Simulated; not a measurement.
# Collinear magnetic orders of BaMn2Sb2

Does BaMn2Sb2 prefer parallel or opposed moments?

Calculated with an electronic-structure code; LDA; plane-wave spin-polarised DFT, collinear, default PAW files, self-consistent single point.

Report form: the programs' logs are mostly left out.

In doubt: couplings from runs with rigid moments are approximate, which bears on exchange couplings and what follows from them.

## 1. Starting point

It takes space group I4/mmm (No. 139, tetragonal). The conventional cell has a = 4.530 Å, b = 4.530 Å, c = 12.944 Å, α = 90.00°, β = 90.00°, γ = 90.00°. Nearest to Ba lie 8 Sb at 3.66 Å and 8 Mn at 3.95 Å. Nearest to Mn lie 4 Sb at 2.70 Å and 4 Mn at 3.20 Å and 4 Ba at 3.95 Å. Sb has 4 Mn at 2.70 Å and 1 Sb at 3.53 Å and 4 Ba at 3.66 Å nearest. Farther neighbours are not listed.

Structure file:

```cif
data_structure
_symmetry_space_group_name_H-M 'I4/mmm'
_symmetry_Int_Tables_number 139
_cell_length_a 4.5303
_cell_length_b 4.5303
_cell_length_c 12.9438
_cell_angle_alpha 90.000
_cell_angle_beta 90.000
_cell_angle_gamma 90.000
_cell_volume 265.65
loop_
_atom_site_label
_atom_site_type_symbol
_atom_site_symmetry_multiplicity
_atom_site_Wyckoff_symbol
_atom_site_fract_x
_atom_site_fract_y
_atom_site_fract_z
_atom_site_occupancy
Ba1 Ba 2 a 0.00000 0.00000 0.00000 1
Mn1 Mn 4 d 0.00000 0.50000 0.25000 1
Sb1 Sb 4 e 0.50000 0.50000 0.13623 1
```

## 2. Start 1: ferro ++

A self-consistent run from these starting moments shows which magnetic state they lead to.

All moments start parallel, the simplest order.

Input file input.yaml:

```yaml
crystal:
  lattice:
    - [-2.265153, 2.265153, 6.471912]
    - [2.265153, -2.265153, 6.471912]
    - [2.265153, 2.265153, -6.471912]
  atoms:
    - { symbol: Ba, position: [0.0, 0.0, 0.0] }
    - { symbol: Mn, position: [0.75, 0.25, 0.5], spin: 3.5 }
    - { symbol: Mn, position: [0.25, 0.75, 0.5], spin: 3.5 }
    - { symbol: Sb, position: [0.636233, 0.636233, 0.0] }
    - { symbol: Sb, position: [0.363767, 0.363767, 0.0] }
magnetization:
  spin_polarized: true
kpoints:
  mp_grid: { grid: [14, 14, 14] }
hamiltonian:
  xc: lda
scf:
  occupations: { method: fermi_dirac, width: 0.1 }
  lower_state_search: "off"
checkpoint:
  write: ground.run
  compress: false
  write_wavefunctions: false
  write_every: 100000
```

Command:

```console
dft run input.yaml --threads 4 --pin off --max-ram 8192MiB --backend cpu --events-out ev --progress --plain --runs-dir out
```

It took 74 s on 4 threads of Arm Neoverse V1, shared host; peak memory 1.9 GiB; 4.7 min of CPU time.

Site moment by atom:

| atom | site moment (μB) |
| --- | --- |
| Ba1 | 0.04 |
| Mn2 | 3.44 |
| Mn3 | 3.44 |
| Sb4 | -0.04 |
| Sb5 | -0.04 |

The run ends ferromagnetic, with moments up to 3.44 μB.

## 3. Order 2, typed as antiferro +−

Now an order with opposed moments, at the same cutoff and smearing.

input.yaml: that of step 2 with these lines changed.

```diff
@@ -8,3 +8,3 @@
     - { symbol: Mn, position: [0.75, 0.25, 0.5], spin: 3.5 }
-    - { symbol: Mn, position: [0.25, 0.75, 0.5], spin: 3.5 }
+    - { symbol: Mn, position: [0.25, 0.75, 0.5], spin: -3.5 }
     - { symbol: Sb, position: [0.636233, 0.636233, 0.0] }
```

It took 2.2 min on 4 threads; peak memory 2.1 GiB.

Site moment by atom:

| atom | site moment (μB) |
| --- | --- |
| Ba1 | 0.00 |
| Mn2 | 3.52 |
| Mn3 | -3.52 |
| Sb4 | 0.00 |
| Sb5 | 0.00 |

The run ends antiferromagnetic, with moments up to 3.52 μB, 77.8 meV an atom below the first run in free energy.

## 4. Start 3: antiferro q=(0,0,1/2) +−+−

Wavevectors q are in fractions of the reciprocal vectors of the first cell as typed.

This order needs a doubled cell of 10 atoms.

input.yaml, the sections that differ from step 3:

```yaml
crystal:
  lattice:
    - [-2.265153, 2.265153, 6.471912]
    - [2.265153, -2.265153, 6.471912]
    - [4.530306, 4.530306, -12.943824]
  atoms:
    - { symbol: Ba, position: [0.0, 0.0, 0.0] }
    - { symbol: Ba, position: [0.0, 0.0, 0.5] }
    - { symbol: Mn, position: [0.75, 0.25, 0.25], spin: 3.5 }
    - { symbol: Mn, position: [0.75, 0.25, 0.75], spin: -3.5 }
    - { symbol: Mn, position: [0.25, 0.75, 0.25], spin: 3.5 }
    - { symbol: Mn, position: [0.25, 0.75, 0.75], spin: -3.5 }
    - { symbol: Sb, position: [0.636233, 0.636233, 0.0] }
    - { symbol: Sb, position: [0.636233, 0.636233, 0.5] }
    - { symbol: Sb, position: [0.363767, 0.363767, 0.0] }
    - { symbol: Sb, position: [0.363767, 0.363767, 0.5] }
kpoints:
  mp_grid: { grid: [14, 14, 7] }
# magnetization, hamiltonian, scf, checkpoint: as in step 3
```

It took 2.1 min on 4 threads; peak memory 5.3 GiB; 8.5 min of CPU time.

Site moment by atom:

| atom | site moment (μB) |
| --- | --- |
| Ba1 | 0.00 |
| Ba2 | 0.00 |
| Mn3 | 3.50 |
| Mn4 | -3.50 |
| Mn5 | 3.50 |
| Mn6 | -3.50 |
| Sb7 | 0.00 |
| Sb8 | 0.00 |
| Sb9 | 0.00 |
| Sb10 | 0.00 |

The run ends antiferromagnetic, with moments up to 3.50 μB, 44.3 meV an atom below the first run in free energy.

## 5. Run 4 (antiferro q=(0,0,1/2) +−−+)

This order needs a doubled cell of 10 atoms.

input.yaml: that of step 4 with these lines changed.

```diff
@@ -10,4 +10,4 @@
     - { symbol: Mn, position: [0.75, 0.25, 0.75], spin: -3.5 }
-    - { symbol: Mn, position: [0.25, 0.75, 0.25], spin: 3.5 }
-    - { symbol: Mn, position: [0.25, 0.75, 0.75], spin: -3.5 }
+    - { symbol: Mn, position: [0.25, 0.75, 0.25], spin: -3.5 }
+    - { symbol: Mn, position: [0.25, 0.75, 0.75], spin: 3.5 }
     - { symbol: Sb, position: [0.636233, 0.636233, 0.0] }
```

Wall time 2.2 min (4 threads); peak memory 5.3 GiB; 8.6 min of CPU time.

The run ends antiferromagnetic, with moments up to 3.51 μB, 43.5 meV an atom below the first run in free energy.

## 6. The states side by side

Lowest of the starts tried; no proof of the ground state. Ranking, by row:

| typed order | final state | order kept | energy over the lowest (meV an atom) | energy (meV a magnetic atom) | largest moment (μB) | net moment (μB a cell) | atoms |
| --- | --- | --- | --- | --- | --- | --- | --- |
| antiferro +- | antiferromagnetic | yes | 0 | 0 | 3.522 | 0 | 5 |
| antiferro q=(0,0,1/2) +-+- | antiferromagnetic | yes | 33.49 | 83.72 | 3.504 | 0 | 10 |
| antiferro q=(0,0,1/2) +--+ | antiferromagnetic | yes | 34.3 | 85.76 | 3.51 | 0 | 10 |
| ferro ++ | ferromagnetic | yes | 77.8 | 194.5 | 3.445 | 7.323 | 5 |

## 7. Against a Heisenberg model

Couplings from a run on the lowest state (rigid moments), the nearest shells, then any above a tenth of the largest J:

| pair | distance (Å) | mean J (meV) | range within the shell (meV) |
| --- | --- | --- | --- |
| Mn–Mn | 3.20 | -32.3 | 0 |
| Mn–Mn | 4.53 | -9.86 | 0 |
| Mn–Mn | 6.41 | -0.746 | 0 |
| Mn–Mn | 6.47 | 1.81 | 0 |
| Mn–Mn | 7.16 | 0.771 | 0 |
| Mn–Mn | 7.22 | 1.20 | 0 |
| Mn–Mn | 7.90 | -0.675 | 2.0 |
| Mn–Mn | 9.06 | 0.398 | 0 |

With E = −Σ J e·e over ordered pairs, summed pair by pair out to 11.55 Å, the orders cost (meV a magnetic atom):

| typed order | self-consistent | from the couplings |
| --- | --- | --- |
| antiferro +- | 0.0 | 0.0 |
| antiferro q=(0,0,1/2) +-+- | 83.7 | 42.9 |
| antiferro q=(0,0,1/2) +--+ | 85.8 | 65.8 |
| ferro ++ | 194.5 | 245.3 |

## 8. What came out

| Property | Result |
| --- | --- |
| lowest state found | antiferromagnetic (typed antiferro +−) |
| largest site moment in that state | 3.52 μB |
| net moment a cell in that state | 0 μB |
| next state | antiferromagnetic, 83.7 meV a magnetic atom higher |

In words: Of the runs that finished, the antiferromagnetic state from the start «antiferro +−» lies lowest, with moments up to 3.52 μB, 84 meV a magnetic atom below the next, another antiferromagnetic state. The moments on Mn change by no more than 3 % between the orders, so they keep their size. The couplings rank the orders as the self-consistent runs do; the largest miss is 50.8 meV, on an order at 195 meV.

Caveats: Only free energies at a smearing of 0.1 eV are compared; with states at the Fermi level the differences shift at zero width. Only 4 distinct end states were reached, which is no proof of the ground state: further patterns and wavevectors are not in the ranking. The cell is a computed entry of a database, at its computed volume; whether it is the phase that this substance takes at low temperature was not checked, so the results belong to this structure alone. The program's own search for lower states was off in the run that this rests on.

[Logs and program files are shortened in this print: banners, set-up blocks, solver, clock and traceback lines can be left out without a mark of their own.]

[Logs are printed without paths, hosts, clocks, repeated set-up lines and the standing remarks that a program may print on its own settings, such as how far it seeks lower states.]

[Hosts, paths, dates, database ids (printed as entryN), source tags and the programs' standing remarks are cut or masked in the printed files.]

[Where a cell is said to come from a database of computed structures, the database is the Materials Project.]
